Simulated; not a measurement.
# AlFe3 (Pm-3m): relaxation for a chemical potential

Wanted: AlFe3 (Pm-3m) at rest, in the settings of the defect cells.

Method: plane-wave PAW DFT, r2SCAN; relaxation of a reference phase for chemical potentials; PAW set soft_1.

## 1. Starting point

It takes space group Pm-3m (No. 221, cubic). Conventional cell: a = 3.639 Å, b = 3.639 Å, c = 3.639 Å, α = 90.00°, β = 90.00°, γ = 90.00°. Al has 12 Fe at 2.57 Å nearest. Fe has 4 Al at 2.57 Å and 8 Fe at 2.57 Å nearest. Farther neighbours are not listed.

## 2. Reference phase

Lattice and positions are set free, within the symmetry that the program keeps.

r2scan/input.yaml

```yaml
crystal:
  lattice:
    - [3.6392911, 0.0, 0.0]
    - [0.0, 3.6392911, 0.0]
    - [0.0, 0.0, 3.6392911]
  atoms:
    - { symbol: Al, position: [0.0, 0.0, 0.0] }
    - { symbol: Fe, position: [0.0, 0.5, 0.5], spin: 4.0 }
    - { symbol: Fe, position: [0.5, 0.0, 0.5], spin: 4.0 }
    - { symbol: Fe, position: [0.5, 0.5, 0.0], spin: 4.0 }
magnetization:
  spin_polarized: true
basis:
  ecutwfc: 500
  xc_grid: 2
hamiltonian:
  xc: r2scan
  pseudopotentials: { kind: paw, paw: { folder: soft_1 } }
kpoints:
  mp_grid: { grid: [11, 11, 11] }
scf:
  occupations: { method: fermi_dirac, width: 0.05 }
  max_iter: 150
output:
  forces: true
  stress: true
relax:
  f_tol: 0.01
  max_steps: 60
  cell: {}
checkpoint:
  write: "../r2scan.run"
  compress: false
  write_wavefunctions: false
  write_every: 100000
```

Launch:

```
$ dft run input.yaml --threads 4 --pin off --max-ram 6594MiB --backend cpu --events-out ev --progress --plain --runs-dir out
```

Numbers of over 12 decimals in the logs are rounded to 6 here.

What it wrote:

```text
[... repeated set-up lines and file paths are left out, and long positions are rounded to six places ...]
Engine: dft, aarch64-unknown-linux-gnu
Pseudopotentials: kind: paw
Pseudopotential: Al, paw, valence charge 3, recommended cutoff 500 eV (meta_gga), soft_1/Al.paw
Pseudopotential: Fe, paw, valence charge 16, recommended cutoff 500 eV (meta_gga), soft_1/Fe.paw
Functional definition: r2SCAN
  parameter k0 = 0.174
  parameter k1 = 0.065
  parameter a1 = 4.9479
  exchange = r2scan_x(k0 = k0, k1 = k1, a1 = a1)
  correlation = r2scan_c
Crystal: 4 atoms, lattice volume = 48.200 Å³
Basis set: ecut = 500 eV, 1237 PW (Γ), exchange–correlation on 54×54×54 points (8 copies of the dense FFT grid, shifted against one another)
Bands: 38, of which v1, the nominal top of the filled ones, is band 26 counted from 1 (25 counted from 0)
Symmetry: 48 space group operations
Space group: Pm-3m (ITA 221), of the structure as read, at distance tolerance 3.6e-5 Å
Magnetic group: BNS 221.92 (UNI 1594), of the structure as read, at distance tolerance 3.6e-5 Å
k-points: 56 of 1331
Non-local potential: Al, projectors of the file, l = 0: 2, l = 1: 2, l = 2: 1
Non-local potential: Fe, projectors of the file, l = 0: 3, l = 1: 2, l = 2: 3, l = 3: 1
PAW form: soft (Blöchl's): semilocal exchange-correlation on the pseudo side does not see the compensation charge
PAW frozen core: Al, regenerated for the run's functional (the file was generated under x = pbe(κ = 0.804, μ = 0.219515), c = pbe(β = 0.066725))
PAW frozen core: Fe, regenerated for the run's functional (the file was generated under x = pbe(κ = 0.804, μ = 0.219515), c = pbe(β = 0.066725))
PAW one-centre angular grid: Al, 302 points (default); XC on 160 Gauss nodes
PAW one-centre angular grid: Fe, 590 points (default); XC on 160 Gauss nodes
Initial density: superposition of atomic densities (chi_scale 0.1, normalization cell)
Starting moments: Σ|m| = 12 μB on 3 of 4 sites
Initial wavefunctions: pseudopotential atomic-orbital guess
Functional: x = r2scan, c = r2scan; τ floored in thin density (d = 2e-4 eV/Å³)
SCF iter   1: F=—  HF=-13996.094061 eV  |F-HF|=—  |Δ(HF+E_count)|=         —  Δρ=7.53e-2 (↑7.53e-2 ↓3.85e-2)  dr2=2.76e0  dr2_τ=3.85e-2  dr2_m=7.60e-1  M=9.308 μB ∫|m|=9.985 μB  β_m=1.00  ethr=3.10e-3  ⟨swp⟩=6.8  Hψ=16717  notcnv=0
Mixer restart at iter 1: flushing history
preconditioner: auto → Kerker (q_TF=auto, 2.754 Å⁻¹)  [metal: Δε(μ)=0.004 eV  Ē_g=10.039 eV  σ=0.050 eV  W_gap=0.02  n_scr=18 (ndim 8)  ℏωp=27.8 eV  f_vac=0.000  D(μ)=2.29/eV (n_scr^D=18)]
spin=Collinear: Kerker preconditioning applied to the charge; magnetization (m = ρ↑ − ρ↓) channel mixes plain (no charge-response kernel on spin).
SCF iter   2: F=—  HF=-13996.230588 eV  |F-HF|=—  |Δ(HF+E_count)|=   1.37e-1  Δρ=2.00e-2 (↑1.65e-2 ↓2.00e-2)  dr2=4.24e-1  dr2_τ=6.38e-3  dr2_m=2.09e-2  M=8.740 μB ∫|m|=9.909 μB  β_m=1.00  ethr=3.10e-3  ⟨swp⟩=2.6  Hψ=8203  notcnv=0  defer=317  κ⁻¹=1.0e0(r=1)
SCF iter   3: F=—  HF=-13997.033517 eV  |F-HF|=—  |Δ(HF+E_count)|=   8.03e-1  Δρ=1.48e-2 (↑1.18e-2 ↓1.48e-2)  dr2=1.78e-1  dr2_τ=1.58e-3  dr2_m=3.14e-2  M=8.302 μB ∫|m|=9.674 μB  β_m=1.00  ethr=8.31e-4  ⟨swp⟩=2.0  Hψ=5474  notcnv=0  defer=317  κ⁻¹=8.0e-2(r=2)
SCF iter   4: F=—  HF=-13998.025596 eV  |F-HF|=—  |Δ(HF+E_count)|=         —  Δρ=5.60e-2 (↑5.60e-2 ↓3.26e-2)  dr2=4.20e-1  dr2_τ=1.21e-2  dr2_m=8.05e-1  M=7.304 μB ∫|m|=8.544 μB  β_m=1.00  ethr=3.49e-4  ⟨swp⟩=2.0  Hψ=5360  notcnv=0  defer=318
Mixer restart at iter 4: flushing history
SCF iter   5: F=—  HF=-13998.934559 eV  |F-HF|=—  |Δ(HF+E_count)|=   9.09e-1  Δρ=4.13e-2 (↑4.13e-2 ↓3.63e-2)  dr2=2.34e0  dr2_τ=5.83e-3  dr2_m=4.27e-3  M=7.355 μB ∫|m|=8.513 μB  β_m=1.00  ethr=9.80e-5  ⟨swp⟩=3.1  Hψ=9519  notcnv=0  defer=318
SCF iter   6: F=—  HF=-13998.770804 eV  |F-HF|=—  |Δ(HF+E_count)|=   1.64e-1  Δρ=2.08e-2 (↑1.01e-2 ↓2.08e-2)  dr2=5.17e-1  dr2_τ=7.70e-3  dr2_m=1.48e-2  M=7.283 μB ∫|m|=8.377 μB  β_m=1.00  ethr=9.80e-5  ⟨swp⟩=3.0  Hψ=10003  notcnv=0  defer=337  κ⁻¹=1.0e0(r=1)
SCF iter   7: F=—  HF=-13998.817855 eV  |F-HF|=—  |Δ(HF+E_count)|=   4.71e-2  Δρ=5.98e-3 (↑5.98e-3 ↓5.39e-3)  dr2=1.20e-1  dr2_τ=1.19e-4  dr2_m=8.73e-5  M=7.235 μB ∫|m|=8.304 μB  β_m=1.00  ethr=9.80e-5  ⟨swp⟩=3.0  Hψ=9173  notcnv=0  defer=336  κ⁻¹=5.5e-2(r=2)
SCF iter   8: F=—  HF=-13998.811471 eV  |F-HF|=—  |Δ(HF+E_count)|=   6.38e-3  Δρ=3.95e-3 (↑3.95e-3 ↓3.72e-3)  dr2=5.31e-2  dr2_τ=1.73e-4  dr2_m=3.27e-4  M=7.217 μB ∫|m|=8.287 μB  β_m=1.00  ethr=9.80e-5  ⟨swp⟩=2.2  Hψ=6143  notcnv=0  defer=335  κ⁻¹=2.9e-3(r=3)
SCF iter   9: F=—  HF=-13998.764544 eV  |F-HF|=—  |Δ(HF+E_count)|=   4.69e-2  Δρ=3.27e-3 (↑3.27e-3 ↓2.80e-3)  dr2=1.17e-2  dr2_τ=5.46e-5  dr2_m=5.69e-5  M=7.181 μB ∫|m|=8.264 μB  β_m=1.00  ethr=9.80e-5  ⟨swp⟩=3.3  Hψ=8163  notcnv=0  defer=335  κ⁻¹=1.7e-4(r=4)
SCF iter  10: F=—  HF=-13998.786453 eV  |F-HF|=—  |Δ(HF+E_count)|=   2.19e-2  Δρ=2.59e-3 (↑2.59e-3 ↓2.16e-3)  dr2=8.49e-3  dr2_τ=2.91e-5  dr2_m=2.57e-5  M=7.193 μB ∫|m|=8.278 μB  β_m=1.00  ethr=2.30e-5  ⟨swp⟩=2.5  Hψ=7569  notcnv=0  defer=331  κ⁻¹=4.8e-5(r=5)
SCF iter  11: F=—  HF=-13998.797341 eV  |F-HF|=—  |Δ(HF+E_count)|=   1.09e-2  Δρ=1.05e-3 (↑1.05e-3 ↓8.02e-4)  dr2=1.39e-3  dr2_τ=7.03e-6  dr2_m=1.49e-5  M=7.209 μB ∫|m|=8.299 μB  β_m=1.00  ethr=1.66e-5  ⟨swp⟩=2.2  Hψ=6811  notcnv=0  defer=332  κ⁻¹=1.3e-5(r=6)
SCF iter  12: F=—  HF=-13998.796373 eV  |F-HF|=—  |Δ(HF+E_count)|=   9.68e-4  Δρ=6.11e-4 (↑6.11e-4 ↓4.27e-4)  dr2=2.59e-4  dr2_τ=3.97e-6  dr2_m=6.54e-6  M=7.219 μB ∫|m|=8.314 μB  β_m=1.00  ethr=2.72e-6  ⟨swp⟩=2.0  Hψ=6951  notcnv=0  defer=332  κ⁻¹=4.1e-6(r=7)
SCF iter  13: F=—  HF=-13998.797424 eV  |F-HF|=—  |Δ(HF+E_count)|=   1.05e-3  Δρ=2.84e-4 (↑2.84e-4 ↓1.87e-4)  dr2=6.95e-5  dr2_τ=1.90e-7  dr2_m=1.29e-6  M=7.215 μB ∫|m|=8.308 μB  β_m=1.00  ethr=5.08e-7  ⟨swp⟩=2.0  Hψ=7074  notcnv=0  defer=332  κ⁻¹=1.8e-6(r=8)
SCF iter  14: F=—  HF=-13998.797413 eV  |F-HF|=—  |Δ(HF+E_count)|=   1.11e-5  Δρ=1.16e-4 (↑1.16e-4 ↓6.00e-5)  dr2=9.21e-6  dr2_τ=5.49e-8  dr2_m=4.11e-7  M=7.214 μB ∫|m|=8.306 μB  β_m=1.00  ethr=1.36e-7  ⟨swp⟩=1.6  Hψ=5157  notcnv=0  defer=332  κ⁻¹=8.9e-7(r=8)
SCF iter  15: F=—  HF=-13998.797386 eV  |F-HF|=—  |Δ(HF+E_count)|=   2.72e-5  Δρ=3.74e-5 (↑2.19e-5 ↓3.74e-5)  dr2=8.35e-7  dr2_τ=7.54e-9  dr2_m=5.89e-8  M=7.214 μB ∫|m|=8.306 μB  β_m=1.00  ethr=1.81e-8  ⟨swp⟩=2.0  Hψ=6424  notcnv=0  defer=332  κ⁻¹=5.2e-7(r=8)
SCF iter  16: F=—  HF=-13998.797407 eV  |F-HF|=—  |Δ(HF+E_count)|=   2.09e-5  Δρ=1.72e-5 (↑1.72e-5 ↓1.41e-5)  dr2=2.89e-7  dr2_τ=2.42e-9  dr2_m=6.06e-9  M=7.214 μB ∫|m|=8.307 μB  β_m=1.00  ethr=1.64e-9  ⟨swp⟩=2.2  Hψ=7195  notcnv=0  defer=332  κ⁻¹=2.1e-7(r=8)
SCF iter  17: F=—  HF=-13998.797406 eV  |F-HF|=—  |Δ(HF+E_count)|=   3.69e-7  Δρ=7.04e-6 (↑6.49e-6 ↓7.04e-6)  dr2=2.56e-8  dr2_τ=1.06e-9  dr2_m=7.36e-10  M=7.214 μB ∫|m|=8.307 μB  β_m=1.00  ethr=5.66e-10  ⟨swp⟩=2.3  Hψ=6468  notcnv=0  defer=332  κ⁻¹=5.2e-7(r=8)
SCF iter  18: F=-13998.797407 eV  HF=-13998.797407 eV  |F-HF|=2.64e-8  |Δ(HF+E_count)|=   4.68e-7  Δρ=3.70e-6 (↑2.12e-6 ↓3.70e-6)  dr2=4.93e-9  dr2_τ=1.62e-10  dr2_m=2.74e-9  M=7.214 μB ∫|m|=8.307 μB  ethr=5.03e-11  ⟨swp⟩=2.0  Hψ=13818  notcnv=0
SCF 1 converged in 18 iterations: F = -13998.797407 eV  dr2 = 4.93e-9
  greatest PAW one-centre occupation: 1.002 electrons in one spin orbital (limit 2), on the Fe atom at site 2 (counted from 0), in its partial waves of l = 1
relax step   1: F+E_penalty+E_count = -13998.79740678 eV  Δ(F+E_penalty+E_count) = +0.000e0 eV  max|allowed force component| = 6.247e-29 eV/Å  Δτ_max = 0.0000 Å  P = +0.612 GPa  Ω = 48.200 Å³  (18 SCF iters, dr2 threshold 1.00e-7 eV, accepted)
[... the SCF cycles and remarks between the steps are left out from here to the last step ...]
relax step   2: F+E_penalty+E_count = -13998.79760027 eV  Δ(F+E_penalty+E_count) = -1.935e-4 eV  max|allowed force component| = 7.938e-30 eV/Å  Δτ_max = 0.0000 Å  P = +0.209 GPa  Ω = 48.314 Å³  energy of the carried Pulay correction = -9.772e-5 eV  (9 SCF iters, dr2 threshold 4.00e-7 eV, accepted)
relax step   3: F+E_penalty+E_count = -13998.79758880 eV  Δ(F+E_penalty+E_count) = +1.147e-5 eV  max|allowed force component| = 1.234e-29 eV/Å  Δτ_max = 0.0000 Å  P = +0.003 GPa  Ω = 48.373 Å³  energy of the carried Pulay correction = -1.484e-4 eV  (9 SCF iters, dr2 threshold 1.09e-7 eV, accepted)
Initial wavefunctions: pseudopotential atomic-orbital guess (no wavefunctions were taken with the density)
iter 1 solved again at ethr=1.41e-8 eV; its pass at ethr=3.10e-3 eV (dr2=7.20e-6 eV) is discarded
SCF iter   1: F=—  HF=-13998.797761 eV  |F-HF|=—  |Δ(HF+E_count)|=         —  Δρ=3.50e-5 (↑3.50e-5 ↓2.77e-5)  dr2=1.25e-6  dr2_τ=7.15e-9  dr2_m=1.05e-8  M=7.224 μB ∫|m|=8.324 μB  β_m=1.00  ethr=1.41e-8  ⟨swp⟩=3.8  Hψ=30064  notcnv=0
SCF iter   2: F=—  HF=-13998.797760 eV  |F-HF|=—  |Δ(HF+E_count)|=   8.51e-7  Δρ=2.20e-5 (↑2.20e-5 ↓7.79e-6)  dr2=2.91e-7  dr2_τ=7.10e-9  dr2_m=2.52e-8  M=7.224 μB ∫|m|=8.324 μB  β_m=1.00  ethr=2.46e-9  ⟨swp⟩=2.0  Hψ=5765  notcnv=0  κ⁻¹=1.0e0(r=1)
SCF iter   3: F=—  HF=-13998.797760 eV  |F-HF|=—  |Δ(HF+E_count)|=   4.74e-8  Δρ=5.55e-6 (↑4.71e-6 ↓5.55e-6)  dr2=3.60e-8  dr2_τ=6.17e-10  dr2_m=3.16e-10  M=7.224 μB ∫|m|=8.324 μB  β_m=1.00  ethr=5.71e-10  ⟨swp⟩=2.5  Hψ=6231  notcnv=0  κ⁻¹=5.3e-3(r=2)
SCF iter   4: F=—  HF=-13998.797760 eV  |F-HF|=—  |Δ(HF+E_count)|=   1.03e-8  Δρ=2.95e-6 (↑1.93e-6 ↓2.95e-6)  dr2=6.98e-9  dr2_τ=3.36e-10  dr2_m=2.38e-10  M=7.224 μB ∫|m|=8.324 μB  β_m=1.00  ethr=7.07e-11  ⟨swp⟩=2.5  Hψ=6128  notcnv=0  κ⁻¹=5.7e-5(r=3)
SCF iter   5: F=—  HF=-13998.797760 eV  |F-HF|=—  |Δ(HF+E_count)|=   4.50e-8  Δρ=2.22e-6 (↑2.22e-6 ↓1.08e-6)  dr2=1.82e-9  dr2_τ=4.71e-11  dr2_m=1.94e-10  M=7.224 μB ∫|m|=8.325 μB  β_m=1.00  ethr=1.37e-11  ⟨swp⟩=2.0  Hψ=7153  notcnv=0  κ⁻¹=1.1e-5(r=4)
SCF iter   6: F=—  HF=-13998.797760 eV  |F-HF|=—  |Δ(HF+E_count)|=   9.99e-9  Δρ=8.63e-7 (↑8.63e-7 ↓6.21e-7)  dr2=3.54e-10  dr2_τ=1.10e-11  dr2_m=1.85e-11  M=7.224 μB ∫|m|=8.325 μB  β_m=1.00  ethr=3.56e-12  ⟨swp⟩=2.4  Hψ=5825  notcnv=0  κ⁻¹=8.1e-6(r=5)
SCF iter   7: F=—  HF=-13998.797760 eV  |F-HF|=—  |Δ(HF+E_count)|=   7.77e-9  Δρ=9.24e-7 (↑7.30e-7 ↓9.24e-7)  dr2=1.24e-9  dr2_τ=1.20e-12  dr2_m=6.09e-12  M=7.224 μB ∫|m|=8.325 μB  β_m=1.00  ethr=1.00e-12  ⟨swp⟩=2.0  Hψ=6944  notcnv=0  κ⁻¹=8.9e-7(r=6)
SCF iter   8: F=—  HF=-13998.797760 eV  |F-HF|=—  |Δ(HF+E_count)|=   4.78e-9  Δρ=5.09e-7 (↑5.09e-7 ↓4.76e-7)  dr2=3.58e-10  dr2_τ=6.44e-13  dr2_m=9.24e-13  M=7.224 μB ∫|m|=8.325 μB  β_m=1.00  ethr=1.00e-12  ⟨swp⟩=2.0  Hψ=6967  notcnv=0  κ⁻¹=5.8e-7(r=7)
SCF iter   9: F=—  HF=-13998.797760 eV  |F-HF|=—  |Δ(HF+E_count)|=  6.73e-10  Δρ=6.89e-8 (↑6.89e-8 ↓3.66e-8)  dr2=2.08e-12  dr2_τ=2.20e-14  dr2_m=2.76e-13  M=7.224 μB ∫|m|=8.325 μB  β_m=1.00  ethr=1.00e-12  ⟨swp⟩=2.5  Hψ=6893  notcnv=0  κ⁻¹=1.9e-7(r=8)
SCF iter  10: F=—  HF=-13998.797760 eV  |F-HF|=—  |Δ(HF+E_count)|=  7.64e-11  Δρ=2.63e-8 (↑1.97e-8 ↓2.63e-8)  dr2=2.78e-13  dr2_τ=1.05e-14  dr2_m=1.14e-13  M=7.224 μB ∫|m|=8.325 μB  β_m=1.00  ethr=1.00e-12  ⟨swp⟩=1.0  Hψ=4256  notcnv=0  κ⁻¹=3.3e-7(r=8)
SCF iter  11: F=-13998.797760 eV  HF=-13998.797760 eV  |F-HF|=7.28e-12  |Δ(HF+E_count)|=  2.91e-11  Δρ=9.64e-8 (↑6.26e-8 ↓9.64e-8)  dr2=1.17e-11  dr2_τ=3.71e-14  dr2_m=1.52e-13  M=7.224 μB ∫|m|=8.325 μB  ethr=1.00e-12  ⟨swp⟩=2.3  Hψ=11924  notcnv=0
SCF 4 converged in 11 iterations: F = -13998.797760 eV  dr2 = 1.17e-11
relax step   4: F+E_penalty+E_count = -13998.79775996 eV  Δ(F+E_penalty+E_count) = -1.712e-4 eV  max|allowed force component| = 2.189e-29 eV/Å  Δτ_max = 0.0000 Å  P = +0.007 GPa  Ω = 48.373 Å³  stress off target by 6.89e-3 GPa  SCF on the basis re-selected at this cell (its energy is not comparable with the rows above)  (11 SCF iters)
basis re-selected at this cell: Δ(F+E_penalty+E_count) = -1.712e-4 eV, ΔP = +0.004 GPa vs the last step (what re-selecting the basis moved, of the pressure what is left beyond the Pulay correction that the steps carried, after the strain that the cell walked [...]
SCF converged after 11 iterations
Stability not checked: this state was not tested for a lower state beside it, because the mixer in use, unlike msr1, does not test its closes by its own steps (another_mixer; see scf.mixing.algorithm and scf.lower_state_search)
Magnetization: 7.2240 μB (29.1120 up, 21.8880 down)
Absolute magnetization: 8.3252 μB (∫|ρ↑−ρ↓|, with the PAW one-centre terms)
Spin contamination: 0.3263 ħ² per cell (⟨S²⟩ above its minimum at these occupations)
Per-site moments (μB) at R_I (Å): [(-0.173742, 1.062781), (2.580055, 1.062781), (2.580055, 1.062781), [... 1 left out ...]
Free energy (F): -13998.797760 eV
Harris-Foulkes:  -13998.797760 eV  (|F-HF|=7.28e-12)
Internal energy: -13998.784792 eV  (E = F + TS)
E sigma→0 (E₀):  -13998.791276 eV
Entropy (-TS):   -0.012968 eV (-3.242 meV/atom)
Fermi energy:    15.797314 eV
--- Per-component energies (eV) ---
  E_band       = -812.259690
  E_kinetic    = 1014.662789
  E_local      = -7666.207197  (includes V_loc(G=0)·N_el)
  E_nonlocal   = 887.669470
  E_hartree    = 3233.212624
  E_xc         = -352.869801
  E_vxc        = -503.150996  (∫ρ·V_xc dr)
  E_paw        = -4658.533766  (= ΣΔE_a)
  E_vpaw       = -1046.801595  (= ΣTr[D̂ρ^β])
  E_aug_tail   = -0.003408  (compensation charges beyond the density's cutoff)
  E_vtau       = 35.145612  (kinetic-family band-sum trace: ∫τ·v_τ [+ j·A + Jᵃ·Aᵃ] dr)
  E_ewald      = -6455.786972
  E_core_change = -0.928530  (= ΣΔE_core)
  E_smearing   = -0.012968  (= −TS)
  E_closure    = -0.000000  (closes the sum)
  Σ components = -13998.797760   (vs F -13998.797760, Δ=0.00e0)
--- Forces (eV/Å), atoms counted from 1 ---
  atom   1  Al     0.00000000     0.00000000     0.00000000
  atom   2  Fe     0.00000000     0.00000000     0.00000000
  atom   3  Fe    -0.00000000    -0.00000000    -0.00000000
  atom   4  Fe     0.00000000    -0.00000000    -0.00000000
  max |Σ_I F_I| component: 1.34e-29 eV/Å
--- Stress (GPa, compression-positive) ---
        0.006894      -0.000000      -0.000000
       -0.000000       0.006894      -0.000000
       -0.000000      -0.000000       0.006894
  P = ⅓ Tr σ = 0.0069 GPa (0.069 kbar)
--- Relaxed structure (3 steps of the walk, 3 accepted, 1 SCFs on fresh bases) ---
  F+E_penalty+E_count = -13998.79775996 eV   max|allowed force component| = 2.189e-29 eV/Å   (the final SCF, on the basis selected at the relaxed cell)
  cell:  # Å, volume = 48.3732 Å³
    - [3.643636, 0, 0]
    - [0, 3.643636, 0.0]
    - [0, 0.0, 3.643636]
  atoms:
    - { symbol: Al, position: [0, 0, 0] }
    - { symbol: Fe, position: [0, 0.5, 0.5] }
    - { symbol: Fe, position: [0.5, 0, 0.5] }
    - { symbol: Fe, position: [0.5, 0.5, 0] }
```

Wall time 41 s (4 threads of Arm Neoverse V1, shared host); peak memory 0.52 GiB; 2.4 min of CPU time.

Step by step:

| step | energy less that of the first step (eV) | largest force component (eV/Å) | pressure (GPa) | volume (Å³) |
| --- | --- | --- | --- | --- |
| 1 | 0.0000 | 0.0000 | 0.61 | 48.20 |
| 2 | -0.0002 | 0.0000 | 0.21 | 48.31 |
| 3 | -0.0002 | 0.0000 | 0.00 | 48.37 |
| 4* | -0.0004 | 0.0000 | 0.01 | 48.37 |

Relaxation steps marked * repeat the geometry before them on a plane-wave basis chosen anew for their cell, so energy and pressure can jump there.

Forces are held to the 48 operations that the run works with; a distortion that breaks them can't arise in this run.

| conventional cell, symmetrised | before | after | change |
| --- | --- | --- | --- |
| a (Å) | 3.639 | 3.644 | +0.1 % |
| b (Å) | 3.639 | 3.644 | +0.1 % |
| c (Å) | 3.639 | 3.644 | +0.1 % |
| volume (Å³/atom) | 12.05 | 12.09 | +0.4 % |

Final coordinates:

```xyz
4
Lattice="3.6436 0.0000 0.0000 0.0000 3.6436 0.0000 0.0000 0.0000 3.6436" Properties=species:S:1:pos:R:3 pbc="T T T"
Al    0.0000    0.0000    0.0000
Fe    0.0000    1.8218    1.8218
Fe    1.8218    0.0000    1.8218
Fe    1.8218    1.8218    0.0000
```

Numbers from this step:

```
total moment                          : 7.224 μB
integral of the absolute spin density : 8.325 μB
site moments                          : -0.1737, 2.580, 2.580, 2.580 μB
spin contamination                    : 0.3263
energy per atom on the program's zero : -3499.6978 eV
```

Site moment by atom:

| atom | site moment (μB) |
| --- | --- |
| Al1 | -0.17 |
| Fe2 | 2.58 |
| Fe3 | 2.58 |
| Fe4 | 2.58 |

## 3. Results

| Property | Result |
| --- | --- |
| formation energy from Al (fcc) and Fe (bcc) | -0.177 eV/atom |
| volume per atom, start and end | 12.05 and 12.09 Å³ |
| cell vectors at the end, lengths | 3.644, 3.644, 3.644 Å |
| total moment per atom | 1.81 μB |

The cell grew by 0.4 % in volume. The energy per atom is on the program's own zero and has a meaning only in differences between runs alike. One magnetic start was tried, so a lower magnetic order may exist.

[Logs are printed without paths, hosts, clocks, repeated set-up lines and the standing remarks that a program may print on its own settings, such as how far it seeks lower states.]

[Elemental Th, Pa, Ac and Ra were run at their measured lattice, without relaxation.]

[Hosts, paths, dates, database ids (printed as entryN), source tags and the programs' standing remarks are cut or masked in the printed files.]
